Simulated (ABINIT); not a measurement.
# AlAs (F-43m): G0W0 with ABINIT, start to end

Aim: the G0W0 gap of AlAs (F-43m) on LDA, step by step.

Method: LDA and many-body steps on it, plane waves, in ABINIT 10.8.3.

**Experimental background.**

- Gap 3.018 eV: lowest direct gap at Gamma; earlier measurement quoted from literature, technique not stated; 300 K; bulk crystal (pure AlAs, literature value used as model input) (quoted in “Simultaneous Measurement of Mid-Infrared Refractive Indices in Thin-Film Heterostructures: Methodology and Results for GaAs/AlGaAs”, 2023, arxiv:2301.08293).

Most raw output is cut from this account.

## 1. Starting point

It takes space group F-43m (No. 216, cubic). Conventional cell: a = 5.661 Å, b = 5.661 Å, c = 5.661 Å, α = 90.00°, β = 90.00°, γ = 90.00°. Nearest to Al lie 4 As at 2.45 Å. Nearest to As lie 4 Al at 2.45 Å. Farther neighbours are not listed.

The cell and positions come from the Crystallography Open Database and are kept as given unless a step says otherwise.

## 2. Ground state

This step: ABINIT 10.8.3; DFT, LDA, plane waves, norm-conserving pseudopotentials.

The ground-state density comes first.

Contents of run.abi:

```
acell 3*1.0 Angstrom
rprim 
  0.000000000000 2.830400000000 2.830400000000
  2.830400000000 0.000000000000 2.830400000000
  2.830400000000 2.830400000000 -0.000000000000
ntypat 2
znucl 13 33
natom 2
typat 1 2
xred 
  0.000000000000 0.000000000000 0.000000000000
  0.250000000000 0.250000000000 0.250000000000
pp_dirpath "pseudos"
pseudos "Al.upf, As.upf"
ecut 34
ngkpt 6 6 6
nshiftk 1
shiftk 0 0 0
kptopt 1
chksymbreak 0
nband 14
occopt 1
tolvrs 1e-10
nstep 60
prtwf 0
optforces 0
optstress 0
indata_prefix "in"
outdata_prefix "out"
tmpdata_prefix "tmp"
```

Run with:

```bash
OMP_NUM_THREADS=1 mpirun -n 4 abinit run.abi > log
```

It took 7 s on 4 MPI ranks of Arm Neoverse V2, shared host; peak memory 0.29 GiB; 28 s of CPU time.

Numbers from this step:

| Quantity | Value |
| --- | --- |
| total energy | -2948.7388 eV |
| gap | 1.351 eV |
| k of the valence top | 0, 0, 0 |
| k of the conduction bottom | 0.5, 0.5, 0 |
| least direct gap | 1.835 eV |

The gap is indirect, with the least direct gap 0.48 eV higher.

## 3. Bands along the symmetry lines

The cheap functional maps the bands first; the places of the edges decide which points the dearer methods must see.

Contents of run.abi:

```
acell 3*1.0 Angstrom
rprim 
  0.000000000000 2.830400000000 2.830400000000
  2.830400000000 0.000000000000 2.830400000000
  2.830400000000 2.830400000000 -0.000000000000
ntypat 2
znucl 13 33
natom 2
typat 1 2
xred 
  0.000000000000 0.000000000000 0.000000000000
  0.250000000000 0.250000000000 0.250000000000
pp_dirpath "pseudos"
pseudos "Al.upf, As.upf"
ecut 34
iscf -2
irdden 1
kptopt 0
nkpt 50
kpt 
  0.00000000 0.00000000 0.00000000
  -0.06250000 -0.06250000 0.00000000
  -0.12500000 -0.12500000 0.00000000
  -0.18750000 -0.18750000 0.00000000
  -0.25000000 -0.25000000 0.00000000
  -0.31250000 -0.31250000 0.00000000
  -0.37500000 -0.37500000 0.00000000
  -0.43750000 -0.43750000 0.00000000
  -0.50000000 -0.50000000 0.00000000
  -0.48437500 -0.48437500 0.03125000
  -0.46875000 -0.46875000 0.06250000
  -0.45312500 -0.45312500 0.09375000
  -0.43750000 -0.43750000 0.12500000
  -0.42187500 -0.42187500 0.15625000
  -0.40625000 -0.40625000 0.18750000
  -0.39062500 -0.39062500 0.21875000
  -0.37500000 -0.37500000 0.25000000
  -0.37500000 0.00000000 0.37500000
  -0.32812500 0.00000000 0.32812500
  -0.28125000 0.00000000 0.28125000
  -0.23437500 0.00000000 0.23437500
  -0.18750000 0.00000000 0.18750000
  -0.14062500 0.00000000 0.14062500
  -0.09375000 0.00000000 0.09375000
  -0.04687500 0.00000000 0.04687500
  0.00000000 0.00000000 0.00000000
  0.00000000 0.00000000 0.06250000
  0.00000000 0.00000000 0.12500000
  0.00000000 0.00000000 0.18750000
  0.00000000 0.00000000 0.25000000
  0.00000000 0.00000000 0.31250000
  0.00000000 0.00000000 0.37500000
  0.00000000 0.00000000 0.43750000
  -0.00000000 -0.00000000 0.50000000
  -0.06250000 -0.03125000 0.46875000
  -0.12500000 -0.06250000 0.43750000
  -0.18750000 -0.09375000 0.40625000
  -0.25000000 -0.12500000 0.37500000
  -0.31250000 -0.15625000 0.34375000
  -0.37500000 -0.18750000 0.31250000
  -0.43750000 -0.21875000 0.28125000
  -0.50000000 -0.25000000 0.25000000
  -0.50000000 -0.28125000 0.21875000
  -0.50000000 -0.31250000 0.18750000
  -0.50000000 -0.34375000 0.15625000
  -0.50000000 -0.37500000 0.12500000
  -0.50000000 -0.40625000 0.09375000
  -0.50000000 -0.43750000 0.06250000
  -0.50000000 -0.46875000 0.03125000
  -0.50000000 -0.50000000 0.00000000
istwfk *1
nband 16
nbdbuf 2
tolwfr 1e-08
nstep 40
prtwf 0
prtvol 0
indata_prefix "in"
outdata_prefix "out"
tmpdata_prefix "tmp"
```

It took 11 s on 4 MPI ranks; peak memory 0.28 GiB; 42 s of CPU time.

Numbers from this step:

```yaml
gap: 1.351 eV
k_of_the_valence_top: 0, 0, 0
k_of_the_conduction_bottom: -0.5, -0.5, 0
least_direct_gap: 1.835 eV
```

The gap is 1.351 eV, as in the run before at this level.

The electronic bands at the labelled points (eV, zero at the top of the highest filled band):

```tsv
point	band 6	band 7	band 8	band 9	band 10	band 11	band 12	band 13
Γ	-11.92	0.00	0.00	0.00	1.83	4.26	4.26	4.26
halfway	-11.15	-3.25	-1.34	-1.34	2.51	3.68	6.79	6.79
X	-9.97	-5.44	-2.17	-2.17	1.35	2.21	10.20	10.20
halfway	-9.97	-5.36	-2.72	-2.08	1.71	2.95	9.44	9.45
U	-10.00	-5.19	-3.43	-1.80	2.16	4.90	8.12	8.20
jump to K	-10.00	-5.19	-3.43	-1.80	2.16	4.90	8.12	8.20
halfway	-11.08	-3.72	-2.01	-0.46	3.61	4.88	5.15	5.83
Γ	-11.92	0.00	0.00	0.00	1.83	4.26	4.26	4.26
halfway	-11.35	-3.42	-0.48	-0.48	2.49	4.89	4.89	6.32
L	-10.51	-5.59	-0.82	-0.82	2.01	4.66	4.66	7.60
halfway	-10.26	-5.28	-2.71	-1.54	3.59	4.17	6.63	7.57
W	-9.94	-5.10	-3.19	-2.84	4.26	5.57	5.62	6.00
halfway	-9.96	-5.29	-2.70	-2.55	2.42	3.33	8.04	8.77
X	-9.97	-5.44	-2.17	-2.17	1.35	2.21	10.20	10.20
```

## 4. Empty states on the mesh, 4×4×4 mesh, 43 bands

The sums over transitions need many empty states on a uniform mesh; this step solves for them.

Contents of run.abi:

```
acell 3*1.0 Angstrom
rprim 
  0.000000000000 2.830400000000 2.830400000000
  2.830400000000 0.000000000000 2.830400000000
  2.830400000000 2.830400000000 -0.000000000000
ntypat 2
znucl 13 33
natom 2
typat 1 2
xred 
  0.000000000000 0.000000000000 0.000000000000
  0.250000000000 0.250000000000 0.250000000000
pp_dirpath "pseudos"
pseudos "Al.upf, As.upf"
ecut 34
ngkpt 4 4 4
nshiftk 1
shiftk 0 0 0
kptopt 1
chksymbreak 0
iscf -2
irdden 1
istwfk *1
nband 43
nbdbuf 4
tolwfr 1e-09
nstep 60
prtvol 0
indata_prefix "in"
outdata_prefix "out"
tmpdata_prefix "tmp"
```

It took 9.2 s on 4 MPI ranks; peak memory 0.27 GiB; 36 s of CPU time.

This step gave:

```
gap                                                           : 1.351 eV
k of the valence top                                          : 0, 0, 0
k of the conduction bottom                                    : 0.5, 0.5, 0
least direct gap                                              : 1.835 eV
k points computed                                             : 8
lowest point of the top converged band, above the valence top : 35.02 eV
```

On this mesh the gap is 1.351 eV.

## 5. Screening, 4×4×4 mesh, 39 bands, screening to 106.1 eV

The RPA dielectric matrix is built and inverted for each q.

This step: RPA screening on LDA, plane waves, norm-conserving pseudopotentials.

Edit run.abi of step 4 so:

```diff
@@ -20,10 +20,11 @@
 chksymbreak 0
-iscf -2
-irdden 1
 istwfk *1
-nband 43
-nbdbuf 4
-tolwfr 1e-09
-nstep 60
-prtvol 0
+occopt 1
+irdwfk 1
+optdriver 3
+nband 39
+ecuteps 3.9
+inclvkb 2
+awtr 1
+symchi 1
 indata_prefix "in"
```

It took 5.9 s on 4 MPI ranks; peak memory 0.48 GiB; 23 s of CPU time.

Numbers from this step:

| Quantity | Value |
| --- | --- |
| ε∞ with local fields, on this mesh, along the program's q direction | 15.76 |
| the same without local fields | 17.67 |
| plasma frequency | 23.39 eV |
| plane waves in the screening matrix | 113 |

Local fields lower ε∞ by 11 %. On a Γ-centred mesh this coarse the value itself is usually too large, while a short band sum pulls it down.

## 6. Self-energy, 4×4×4 mesh, 39 bands, screening to 106.1 eV

The self-energy is evaluated for the states that the input lists, and the levels follow from it, in one-shot runs by the linearised quasiparticle equation.

This step: G0W0 on LDA, plane waves, norm-conserving pseudopotentials.

Edit run.abi of step 5 so:

```diff
@@ -23,8 +23,17 @@
 irdwfk 1
-optdriver 3
+optdriver 4
 nband 39
+gwcalctyp 0
+ecutsigx 34
+symsigma 1
+nkptgw 2
+kptgw 
+  0.0000000000 0.0000000000 0.0000000000
+  0.5000000000 0.5000000000 0.0000000000
+bdgw 
+  7 13
+  8 11
 ecuteps 3.9
-inclvkb 2
-awtr 1
-symchi 1
+irdscr 1
+ppmodel 1
 indata_prefix "in"
```

Run time: 3.2 s. Hardware: 4 MPI ranks; peak memory 0.5 GiB; 12 s of CPU time.

This step gave:

| Item | Value |
| --- | --- |
| G0W0 gap on the points computed | 2.2 eV |
| starting gap on the mesh | 1.351 eV |
| k of the valence top | 0, 0, 0 |
| k of the conduction bottom | 0.5, 0.5, 0 |
| Z at the valence top | 0.785 |
| Z at the conduction bottom | 0.801 |
| least direct G0W0 gap on the computed points | 2.879 eV |

The gap on the mesh goes from 1.35 eV to 2.20 eV, a correction of +0.85 eV.

Limits: finite bands, cutoff and mesh; exchange with frozen shells missing; no spin-orbit coupling; coarse k mesh. v1 is the top filled band, c1 the lowest empty one. Levels before and after the correction, in eV, zero at the valence-band top of each column:

```tsv
	conduction bottom	valence top
Kohn-Sham	1.35	0.00
G0W0	2.20	0.00
```

```tsv
	level	energy (eV)
Kohn-Sham	Γ v3-v1	0.000
Kohn-Sham	Γ c1	1.835
Kohn-Sham	Γ c2-c4	4.264
Kohn-Sham	(0.5 0.5 0) v2-v1	-2.173
Kohn-Sham	(0.5 0.5 0) c1	1.351
Kohn-Sham	(0.5 0.5 0) c2	2.213
G0W0	Γ v3-v1	0.000
G0W0	Γ c1	2.879
G0W0	Γ c2-c4	5.259
G0W0	(0.5 0.5 0) v2-v1	-2.297
G0W0	(0.5 0.5 0) c1	2.200
G0W0	(0.5 0.5 0) c2	3.175
```

## 7. Where the time went

Times are wall times on 4 MPI ranks of Arm Neoverse V2, shared host, good to a factor of about two.

```tsv
step	time	share	memory (GiB)
ground state	7 s	20 %	0.29
bands along the symmetry lines	11 s	30 %	0.28
empty states on the mesh	9.2 s	26 %	0.27
screening	5.9 s	16 %	0.48
self-energy	3.2 s	9 %	0.5
```

## 8. Results

- LDA gap: 1.35 eV, indirect
- G0W0 gap on the mesh: 2.20 eV
- GW settings: 4×4×4 mesh, 39 bands, screening to 106.1 eV, Godby-Needs plasmon pole
- known limits: not at the basis limit; exchange with frozen shells missing; no spin-orbit coupling; coarse k mesh

What this shows: G0W0 moves the gap on the mesh from 1.35 eV to 2.20 eV (+0.85 eV), with Z of 0.79 and 0.80 at the edges. Local fields lower the RPA ε∞ on this mesh from 17.67 to 15.76; a Γ-centred mesh this coarse tends to raise both, most where the direct gap is narrow, while a short band sum lowers them. Only 2 of the mesh's irreducible points were corrected, so a valley elsewhere could overtake. Against experiment, by G0W0@LDA: the direct gap of 2.88 eV lies −0.14 eV from the measured 3.018 eV (direct, 300 K, quoted 2023). An exciton line or allowed optical edge lies below the quasiparticle gap by the binding energy; a forbidden edge can push the onset above it. The calculation has static nuclei and no excitons; a measured gap holds zero-point and thermal motion, which mostly lowers it. Bands and cutoff are finite, so the gap is not at the basis limit. The miss can reach some tenths of an eV and take either sign; the mesh is an error of its own. In the G0W0 run levels were corrected at 2 k points alone, so a gap called «on the mesh» is the least over those, and an edge elsewhere would be missed. The 4×4×4 mesh is coarse for this cell, which bears on the long-range parts of exchange and screening. The norm-conserving file of at least one element keeps a d shell over frozen s and p shells of the same row. Exchange with those shells is missing from the self-energy, an error of 0.3 to 0.9 eV in cases checked, whose sign depends on which edge lies on those atoms. The many-body steps are scalar-relativistic: spin-orbit coupling is not in them.

[Paths, hosts, dates, memory and timing lines, banners, echoed tables and standing remarks are left out of the program output.]

[Logs are printed without paths, hosts, clocks, repeated set-up lines and the standing remarks that a program may print on its own settings, such as how far it seeks lower states.]

[Runs of the session that timed out or met a known fault of the program may be left out.]

[Hosts, paths, dates, database ids (printed as entryN), source tags and the programs' standing remarks are cut or masked in the printed files.]

[G0W0 gaps are taken among the corrected bands and points alone; a level outside them can change the order at an edge.]

[Where the unnamed code stands beside ABINIT at settings called matched, ABINIT's density can come from a denser mesh and the files from another edition; pairs whose starting gaps differed by over 0.03 eV were left out, so agreement reads better than it is.]
